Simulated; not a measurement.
# Debye temperature of tetragonal β-Bi₂Pd from its elastic constants

## Problem

β-Bi₂Pd, the tetragonal phase with space group I4/mmm, is a layered metal that becomes superconducting at a few kelvin. Its Debye temperature Θ_D fixes the lattice part of the heat capacity in the cold. It also sets the phonon energy scale in simple estimates of the superconducting coupling. What value follows from the elastic constants of the single crystal, and does it agree with calorimetry?

| quantity | symbol | value | unit | origin |
| --- | --- | --- | --- | --- |
| elastic constant C₁₁, ions relaxed, 0 K | C_11 | 105.3 | GPa | computed [1] |
| elastic constant C₁₂, ions relaxed, 0 K | C_12 | 62.87 | GPa | computed [1] |
| elastic constant C₁₃, ions relaxed, 0 K | C_13 | 48.84 | GPa | computed [1] |
| elastic constant C₃₃, ions relaxed, 0 K | C_33 | 75.18 | GPa | computed [1] |
| elastic constant C₄₄, ions relaxed, 0 K | C_44 | 17.59 | GPa | computed [1] |
| mean atomic mass | M̄ | 174.79 | u | tabulated atomic mass (natural abundance) |
| volume an atom | V_a | 24.104 | Å³ | computed [1] |

[1] Computed: unnamed code, DFT PBEsol, scalar-relativistic, plane waves, PAW.

Constants: u = 1.6605×10⁻²⁷ kg; ħ = 1.0546×10⁻³⁴ J s; k_B = 1.3806×10⁻²³ J/K; h = 6.6261×10⁻³⁴ J s.

The elastic constants and the volume are computed values from density-functional theory, from the following run.

The runs behind the computed values (settings):

| task | program | k mesh | cutoff | occupations | volume an atom (Å³) | gap on the mesh (eV) |
| --- | --- | --- | --- | --- | --- | --- |
| elastic | unnamed code | 20×20×20 | 420 eV | methfessel-paxton 0.25 eV | 24.104 | none |

A tetragonal crystal of this class has six independent elastic constants. Five are used here. The sixth, C₆₆, is replaced by assuming that the crystal is elastically isotropic within the basal plane.

(a) Find C₆₆ under this assumption and say what it means for a square lattice.

(b) Find the Voigt, Reuss and Hill moduli of a random polycrystal.

(c) Find the sound velocities and the Debye temperature.

(d) Compare with the measured value and judge which inputs could account for the difference.

## The missing shear constant

In-plane isotropy gives

C₆₆ = (C₁₁ − C₁₂)/2 = (105.3 − 62.87)/2 = 21.21 GPa

In a hexagonal crystal this relation is exact. In a tetragonal one it is an approximation: (C₁₁ − C₁₂)/2 resists stretching along a with compression along b, while C₆₆ resists a change of the right angle between them. On a square net these distortions load different bonds, and symmetry does not make their stiffnesses equal.

## Moduli of the polycrystal

Uniform strain in all grains gives the Voigt moduli, an upper bound; uniform stress gives the Reuss moduli, a lower bound. Hill's value is their mean. Two auxiliary quantities shorten the formulas:

M = C₁₁ + C₁₂ + 2C₃₃ − 4C₁₃
= 105.3 + 62.87 + 2 × 75.18 − 4 × 48.84 = 123.2 GPa

c² = (C₁₁ + C₁₂)C₃₃ − 2C₁₃²
= (105.3 + 62.87) × 75.18 − 2 × 48.84² = 7872 GPa²

The bulk moduli are

K_V = [2(C₁₁ + C₁₂) + 4C₁₃ + C₃₃]/9
= [2 × (105.3 + 62.87) + 4 × 48.84 + 75.18]/9 = 67.43 GPa

K_R = c²/M = 7872/123.2 = 63.90 GPa

K = (67.43 + 63.90)/2 = 65.67 GPa

The shear moduli are

G_V = (M + 3C₁₁ − 3C₁₂ + 12C₄₄ + 6C₆₆)/30
= (123.2 + 3 × 105.3 − 3 × 62.87 + 12 × 17.59 + 6 × 21.21)/30 = 19.63 GPa

G_R = 15/[18K_V/c² + 6/(C₁₁ − C₁₂) + 6/C₄₄ + 3/C₆₆]
= 15/[18 × 67.43/7872 + 6/42.43 + 6/17.59 + 3/21.21] = 19.28 GPa

G = (19.63 + 19.28)/2 = 19.45 GPa

The shear bounds lie close together, but they bound the model crystal with its assumed C₆₆. Their closeness says nothing about the error of that assumption.

## From sound waves to the Debye temperature

The density is the mean atomic mass over the volume an atom:

ρ = M̄/V_a = 174.79 × 1.6605×10⁻²⁷ kg/(24.104×10⁻³⁰ m³) = 12040 kg/m³

An isotropic solid carries one longitudinal and two transverse waves. With 1 GPa = 10⁹ Pa,

v_l = √[(K + 4G/3)/ρ] = √[(65.67 + 4 × 19.45/3) × 10⁹/12040] = 2758 m/s

v_t = √(G/ρ) = √(19.45 × 10⁹/12040) = 1271 m/s

Each branch contributes ω²/(2π²v³) modes per unit volume and frequency. The mean velocity v_m is therefore the one that keeps the sum of v⁻³:

v_m = [(v_l⁻³ + 2v_t⁻³)/3]^(−1/3)
= [(1/2758³ + 2/1271³)/3]^(−1/3) = 1432 m/s

Debye's approximation extends this spectrum to a cutoff ω_D that leaves three modes an atom:

ω_D³/(2π²v_m³) = 3/V_a, so ω_D = v_m(6π²/V_a)^(1/3)

Setting k_BΘ_D = ħω_D gives

Θ_D = (ħ/k_B) v_m (6π²/V_a)^(1/3)
= (1.0546×10⁻³⁴/1.3806×10⁻²³) × 1432 × [6π²/(24.104×10⁻³⁰)]^(1/3) = 147.6 K

## Comparison with calorimetry

| quantity | by hand | reference | unit | hand value less reference |
| --- | --- | --- | --- | --- |
| Debye temperature, against measurement (from low-temperature T^3 specific heat in 6 kOe) | 147.6 | 138 (a) | K | +9.6 (+7.0 %) |

(a) Measured: "Low-temperature thermal expansion of the topological material candidates $\beta$-PtBi$_2$ and $\beta$-Bi$_2$Pd" (2022, arXiv:2204.02327); relaxation calorimetry; quenched self-flux single crystal; low-temperature Debye value derived from the T^3 coefficient in 6 kOe, counting three atoms per formula unit; stated uncertainty 0.72 %.

The reference comes from relaxation calorimetry on a quenched, flux-grown single crystal (arXiv:2204.02327). It was derived from the T³ term of the specific heat in a field of 6 kOe. It counts three atoms per formula unit, as the cutoff above does, and refers to the same long-wave limit. The estimate is 7.0 % too high, well outside the stated uncertainty of 0.72 %. Since the T³ term varies as Θ_D⁻³, the estimate would make the lattice heat capacity in the cold nearly a fifth too small.

## What could lower the value

The longitudinal wave supplies only about 5 % of the sum of v⁻³. The bulk modulus therefore hardly matters, and Θ_D follows nearly √G.

**The assumed C₆₆.** In the Voigt formula, G changes by one fifth of any change in C₆₆. Because C₆₆ and G are of similar size, Θ_D varies roughly as C₆₆^0.1. The full elastic calculation gives a C₆₆ about 4 % above the assumed value. In-plane isotropy is thus a good approximation here, and correcting it would raise Θ_D by less than half a percent. The assumption does not cause the discrepancy.

**The computed stiffness.** An error of 10 % in all elastic constants, not unusual for a soft layered metal at this level of theory, shifts Θ_D by 5 %. The calculation is scalar-relativistic and so omits spin–orbit coupling, which is strong in bismuth. This coupling often weakens bonds between heavy p-electron atoms, so its omission probably makes the crystal too stiff. The sign fits the discrepancy, but the attribution is conjectural.

**The averaging.** Here the sign can be argued. For a given wave direction, the values of ρv² are the eigenvalues of a matrix linear in the elastic constants. Averaging this matrix over crystal orientations gives the Voigt solid. The sum of v⁻³ is a convex function of the matrix, so its true average is at least the Voigt value. The exact Θ_D for the same constants thus cannot exceed the Voigt result, which is only about half a percent above Hill's. It may lie lower, but the weak shear anisotropy of the model crystal makes a 7 % reduction implausible.

## The next calculation

Since the assumed C₆₆ is nearly right, the useful step is to calculate all six constants with spin–orbit coupling. This would test whether its omission makes the crystal too stiff. With those constants, v⁻³ can be averaged over the true wave directions, which can raise the Hill value only up to the Voigt limit.

Until then, the elastic estimate gives the right scale for β-Bi₂Pd, but the measured 138 K is the value to use for its low-temperature heat capacity.

Measured cost of this study's runs, whether or not they are used above (PBEsol, Bi2Pd, 3 atoms, k-mesh 20×20×20, cutoff 420 eV), all on 8 threads of Arm Neoverse V1, shared host:

| run | wall time |
| --- | --- |
| cell relaxation | 80 s |
| elastic constants | 12 min |

[Starting structures of one or more of these runs were taken from the Crystallography Open Database.]
